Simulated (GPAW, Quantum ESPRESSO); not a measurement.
# Near-edge structure at the Be K edge of Be (Im-3m), part 3 of 4

Aim: the Be K edge of Be (Im-3m) by two routes, a Lanczos recursion (XSpectra) and a sum over empty bands (GPAW), to see which features are robust.

Quantum ESPRESSO 7.5 and GPAW 26.7.0; core-hole supercells, plane-wave PAW LDA.

So far. Step 8 (Spectrum with XCH, Be atom 1 (Quantum ESPRESSO)): The total-energy difference is 115.03 eV. One term is added: -4.44 eV, since the hole is spin-paired here and a spin-polarised one costs that much less in the free atom (computed apart). The photon energy is then 110.59 eV. The tabulated edge of the element is 111.5 eV. The functional leaves an error in such absolute values: in the free atom LDA prices this hole 1.6 eV below PBE (computed apart), and PBE is itself good to a few eV.

This is not the structure that Be takes at ambient pressure and room temperature (hexagonal, No. 194); it is a model or a phase of other conditions.

## 11. Spectrum without a core hole, Be atom 1 (GPAW)

Level of this step: X-ray absorption from dipole matrix elements to empty bands, plane-wave PAW LDA (GPAW).

This cheap baseline ignores the attraction of the hole: it shows the absorber's empty states as they are in the ground state. The data set with a hole of occupation 0 only carries the core orbital.

xas.py

```python
import numpy as np
from ase import Atoms
from ase.parallel import parprint, paropen
from gpaw import GPAW, PW, FermiDirac, Mixer, MixerDif, setup_paths
from gpaw.test import gen
setup_paths.insert(0, '.')
gen('Be', name='nch1s', xcname='LDA', corehole=(1, 0, 0), write_xml=True)
from gpaw.mpi import world
world.barrier()

atoms = Atoms('Be',
    cell=[[-1.25312095, 1.25312095, 1.25312095],
     [1.25312095, -1.25312095, 1.25312095],
     [1.25312095, 1.25312095, -1.25312095]],
    scaled_positions=[[0, 0, 0]],
    pbc=True)
atoms.calc = calc = GPAW(legacy_gpaw=True, mode=PW(500, force_complex_dtype=True), xc='LDA', setups={0: 'nch1s'},
    kpts={'size': (19, 19, 19), 'gamma': True}, occupations=FermiDirac(0.1),
    charge=0, mixer=Mixer(0.1, 5, 50), maxiter=150,
    convergence={'density': 0.0001, 'eigenstates': 1e-6}, txt='scf.txt')
energy = atoms.get_potential_energy() + calc.get_reference_energy()
ef = calc.get_fermi_level()
out = dict(energy=energy, fermi=ef, forces=atoms.get_forces().tolist())
parprint(f'all-electron energy {energy:.4f} eV, Fermi level {ef:.4f} eV')
ev = np.array([[calc.get_eigenvalues(k, s) for k in range(len(calc.get_ibz_k_points()))] for s in range(calc.get_number_of_spins())])
out['homo'], out['lumo'], out['counts'] = ev[ev < ef].max(), ev[ev > ef].min(), sorted(set((ev < ef).sum((0, 2)).tolist()))
out['filled'] = (ev[:, 0] < ef).sum(1).tolist()

from ase.units import Ha
from gpaw.xas import dipole_matrix_elements
nb = int(calc.get_number_of_electrons() / 2) + 8
top = nb
nscf = calc.fixed_density(kpts={'size': (17, 17, 17), 'gamma': True},
    convergence={'eigenstates': 1.0}, txt='nscf.txt')
nscf.diagonalize_full_hamiltonian(nbands=nb)
cell = atoms.cell.array
ops = [cell.T @ U.T @ np.linalg.inv(cell.T) for U in nscf.wfs.kd.symmetry.op_scc]
E = np.arange(-25, 34, 0.1)
fwhm = np.interp(E, [4, 25], [0.9, 3.5])
Y, X, zero, highest = 0, 0, 1e9, 1e9
for spin in range(nscf.get_number_of_spins()):
    wfs = nscf.wfs
    mine = wfs.bd.get_slice()  # this rank's bands
    A = dipole_matrix_elements(wfs.setups[0])
    eps = np.zeros((wfs.kd.nibzkpts, nb))
    d = np.zeros((3, A.shape[1], wfs.kd.nibzkpts, nb), complex)
    for kpt in wfs.kpt_u:
        if kpt.s == spin and 0 in kpt.P_ani:
            eps[kpt.k, mine] = kpt.eps_n * Ha
            d[:, :, kpt.k, mine] = (kpt.weight * wfs.nspins / 2) ** 0.5 * np.inner(A, kpt.P_ani[0])
    world.sum(eps)
    world.sum(d)
    T = np.einsum('amkn,bmkn->abkn', d, d.conj()).real
    T = sum(np.einsum('ai,ijkn,bj->abkn', R, T, R) for R in ops) / len(ops)
    empty = eps > ef
    zero, highest = min(zero, eps[empty].min()), min(highest, eps[:, top - 1].min())
    lines = [(eps, T, empty)] if spin == 0 else lines + [(eps, T, empty)]
for eps, T, empty in lines:
    f = np.einsum('aakn->akn', T).reshape(3, -1)
    x = eps.ravel() - zero
    w = np.interp(x, E, fwhm) / 2.35482
    g = np.exp(-0.5 * ((E[:, None] - x) / w) ** 2) / (w * (2 * np.pi) ** 0.5)
    Y = Y + (f * empty.ravel()) @ g.T
    X = X + (f * ~empty.ravel()) @ g.T
out.update(E=E.round(2).tolist(), xas=Y.tolist(), xes=X.tolist(), zero=zero, valid=highest - zero, nk=len(eps), nb=nb)
for i in range(0, len(E), 10):
    parprint(f'{E[i]:7.2f}', *(f'{v:10.3e}' for v in Y[:, i]))
import json
with paropen('out.json', 'w') as f:
    json.dump(out, f)
```

Run with:

```sh
$ OMP_NUM_THREADS=1 mpirun -n 8 gpaw python xas.py
```

Numbers of over 12 decimals in the logs are rounded to 6 here.

The program printed:

```text
Input parameters:
  convergence: {density: 0.0001,
                eigenstates: 1e-06}
  kpts: {gamma: True,
         size: (19, 19, 19)}
  maxiter: 150
  mixer: {backend: pulay,
          beta: 0.1,
          method: separate,
          nmaxold: 5,
          weight: 50}
  mode: {ecut: 500.0,
         force_complex_dtype: True,
         name: pw}
  occupations: {fixmagmom: False,
                name: fermi-dirac,
[...]
*p    :     0.922865
*d    :     0.000000
--------------------------------

Diagonalizing with gridspacing h=0.050

state   all-electron     PAW
-------------------------------
2s:      -0.205785    -0.205855
2p:      -0.077135    -0.077225
*d:                    0.040062
*f:                    0.071942
-------------------------------
all-electron energy -397.3095 eV, Fermi level 8.2510 eV
[...]
32.00  6.588e-04  6.588e-04  6.588e-04
  33.00  6.091e-04  6.091e-04  6.091e-04
[key lines of the parts left out:]
Converged after 7 iterations.
Dipole moment: (-0.000000, 0.000000, 0.000000) |e|*Ang
Free energy:     -4.123431
Fermi level: 8.25101
```

The Be K spectrum, Be atom 1, no core hole (energy from the lowest empty level; intensity scaled to a mean of 1 over the first 20 eV):

```csv
E (eV),intensity
-2.0,0.00
-1.5,0.00
-1.0,0.00
-0.5,0.07
0.0,0.32
0.5,0.50
1.0,0.61
1.5,0.70
2.0,0.55
2.5,0.58
3.0,0.62
3.5,0.63
4.0,0.63
4.5,0.78
5.0,0.88
5.5,0.79
6.0,0.87
6.5,0.91
7.0,0.86
7.5,0.88
8.0,0.90
8.5,0.90
9.0,0.93
9.5,1.00
10.0,1.09
10.5,1.21
11.0,1.30
11.5,1.36
12.0,1.36
12.5,1.33
13.0,1.31
13.5,1.34
14.0,1.42
14.5,1.56
15.0,1.71
15.5,1.79
16.0,1.77
16.5,1.62
17.0,1.38
17.5,1.11
18.0,0.85
18.5,0.64
19.0,0.48
19.5,0.37
20.0,0.30
20.5,0.27
21.0,0.26
21.5,0.26
22.0,0.28
22.5,0.30
23.0,0.33
23.5,0.37
24.0,0.42
24.5,0.48
25.0,0.54
25.5,0.59
26.0,0.63
26.5,0.65
27.0,0.65
27.5,0.64
28.0,0.62
28.5,0.61
29.0,0.59
29.5,0.57
30.0,0.55
```

Main maxima below 24 eV (height): 1.4 eV (0.71), 4.9 eV (0.88), 6.4 eV (0.92), 11.7 eV (1.36) and 15.6 eV (1.80). 

The same matrix elements for filled bands give the Be K emission of Be atom 1 (ground-state approximation; energy from the lowest empty level, largest value 1):

| E (eV) | emission |
| --- | --- |
| -24.00 | 0.00 |
| -23.25 | 0.00 |
| -22.50 | 0.00 |
| -21.75 | 0.00 |
| -21.00 | 0.00 |
| -20.25 | 0.00 |
| -19.50 | 0.00 |
| -18.75 | 0.00 |
| -18.00 | 0.00 |
| -17.25 | 0.00 |
| -16.50 | 0.00 |
| -15.75 | 0.00 |
| -15.00 | 0.00 |
| -14.25 | 0.00 |
| -13.50 | 0.00 |
| -12.75 | 0.00 |
| -12.00 | 0.01 |
| -11.25 | 0.04 |
| -10.50 | 0.09 |
| -9.75 | 0.15 |
| -9.00 | 0.23 |
| -8.25 | 0.32 |
| -7.50 | 0.40 |
| -6.75 | 0.55 |
| -6.00 | 0.70 |
| -5.25 | 0.99 |
| -4.50 | 0.98 |
| -3.75 | 0.82 |
| -3.00 | 0.72 |
| -2.25 | 0.45 |
| -1.50 | 0.39 |
| -0.75 | 0.23 |
| 0.00 | 0.18 |
| 0.75 | 0.01 |
| 1.50 | 0.00 |
| 2.25 | 0.00 |
| 3.00 | 0.00 |

Emission maxima: -5.2 eV (1.00).

## 12. Supercell without a hole, the energy reference (GPAW)

Total energies of two programs can't be mixed, so the cell and mesh of GPAW's hole run get a reference energy of their own.

scf.py

```python
import numpy as np
from ase import Atoms
from ase.parallel import parprint, paropen
from gpaw import GPAW, PW, FermiDirac, Mixer, MixerDif, setup_paths
from gpaw.test import gen
setup_paths.insert(0, '.')
gen('Be', name='nch1s', xcname='LDA', corehole=(1, 0, 0), write_xml=True)
from gpaw.mpi import world
world.barrier()

atoms = Atoms('Be27',
    cell=[[-3.75936285, 3.75936285, 3.75936285],
     [3.75936285, -3.75936285, 3.75936285],
     [3.75936285, 3.75936285, -3.75936285]],
    scaled_positions=[[0, 0, 0],
     [0, 0, 0.33333333],
     [0, 0.33333333, 0],
     [0.33333333, 0, 0],
     [0, 0, 0.66666667],
     [0, 0.33333333, 0.33333333],
     [0, 0.66666667, 0],
     [0.33333333, 0, 0.33333333],
     [0.33333333, 0.33333333, 0],
     [0.66666667, 0, 0],
     [0, 0.33333333, 0.66666667],
     [0, 0.66666667, 0.33333333],
     [0.33333333, 0, 0.66666667],
     [0.33333333, 0.33333333, 0.33333333],
     [0.33333333, 0.66666667, 0],
     [0.66666667, 0, 0.33333333],
     [0.66666667, 0.33333333, 0],
     [0, 0.66666667, 0.66666667],
     [0.33333333, 0.33333333, 0.66666667],
     [0.33333333, 0.66666667, 0.33333333],
     [0.66666667, 0, 0.66666667],
     [0.66666667, 0.33333333, 0.33333333],
     [0.66666667, 0.66666667, 0],
     [0.33333333, 0.66666667, 0.66666667],
     [0.66666667, 0.33333333, 0.66666667],
     [0.66666667, 0.66666667, 0.33333333],
     [0.66666667, 0.66666667, 0.66666667]],
    pbc=True)
atoms.calc = calc = GPAW(legacy_gpaw=True, mode=PW(500, force_complex_dtype=True), xc='LDA', setups={0: 'nch1s'},
    kpts={'size': (5, 5, 5), 'gamma': True}, occupations=FermiDirac(0.1),
    charge=0, mixer=Mixer(0.1, 5, 50), maxiter=150,
    convergence={'density': 0.0001, 'eigenstates': 1e-6}, txt='scf.txt')
energy = atoms.get_potential_energy() + calc.get_reference_energy()
ef = calc.get_fermi_level()
out = dict(energy=energy, fermi=ef, forces=atoms.get_forces().tolist())
parprint(f'all-electron energy {energy:.4f} eV, Fermi level {ef:.4f} eV')
ev = np.array([[calc.get_eigenvalues(k, s) for k in range(len(calc.get_ibz_k_points()))] for s in range(calc.get_number_of_spins())])
out['homo'], out['lumo'], out['counts'] = ev[ev < ef].max(), ev[ev > ef].min(), sorted(set((ev < ef).sum((0, 2)).tolist()))
out['filled'] = (ev[:, 0] < ef).sum(1).tolist()
import json
with paropen('out.json', 'w') as f:
    json.dump(out, f)
```

Run with:

```sh
$ OMP_NUM_THREADS=1 mpirun -n 8 gpaw python scf.py
```

The program printed:

```text
Input parameters:
  convergence: {density: 0.0001,
                eigenstates: 1e-06}
  kpts: {gamma: True,
         size: (5, 5, 5)}
  maxiter: 150
  mixer: {backend: pulay,
          beta: 0.1,
          method: separate,
          nmaxold: 5,
          weight: 50}
  mode: {ecut: 500.0,
         force_complex_dtype: True,
         name: pw}
  occupations: {fixmagmom: False,
                name: fermi-dirac,
[...]
--------------------------------
2s(2) :    -0.205785     0.998227
*s    :     0.794215
2p(0) :    -0.077135     0.989984
*p    :     0.922865
*d    :     0.000000
--------------------------------

Diagonalizing with gridspacing h=0.050

state   all-electron     PAW
-------------------------------
2s:      -0.205785    -0.205855
2p:      -0.077135    -0.077225
*d:                    0.040062
*f:                    0.071942
-------------------------------
all-electron energy -10726.4878 eV, Fermi level 8.1274 eV
[key lines of the parts left out:]
Converged after 8 iterations.
Dipole moment: (0.000000, -0.000000, -0.000000) |e|*Ang
Free energy:   -110.457056
Fermi level: 8.12739
```

Reference energy: -10726.488 eV with the cores included.

[end of part 3 of 4]

[Banner, clock and machine lines of the logs are left out without a mark of their own.]

[Logs are printed without paths, hosts, clocks, repeated set-up lines and the standing remarks that a program may print on its own settings, such as how far it seeks lower states.]

[Hosts, paths, dates, database ids (printed as entryN), source tags and the programs' standing remarks are cut or masked in the printed files.]

[Lists of maxima count a maximum above −3 eV only where it reaches 4 % of the highest in the window and stands out from its surroundings by 2 % of it (1.5 % where it reaches 55 %); shoulders and weaker maxima are passed over, and of the rest the first, up to two pre-edge ones and the few strongest are named.]
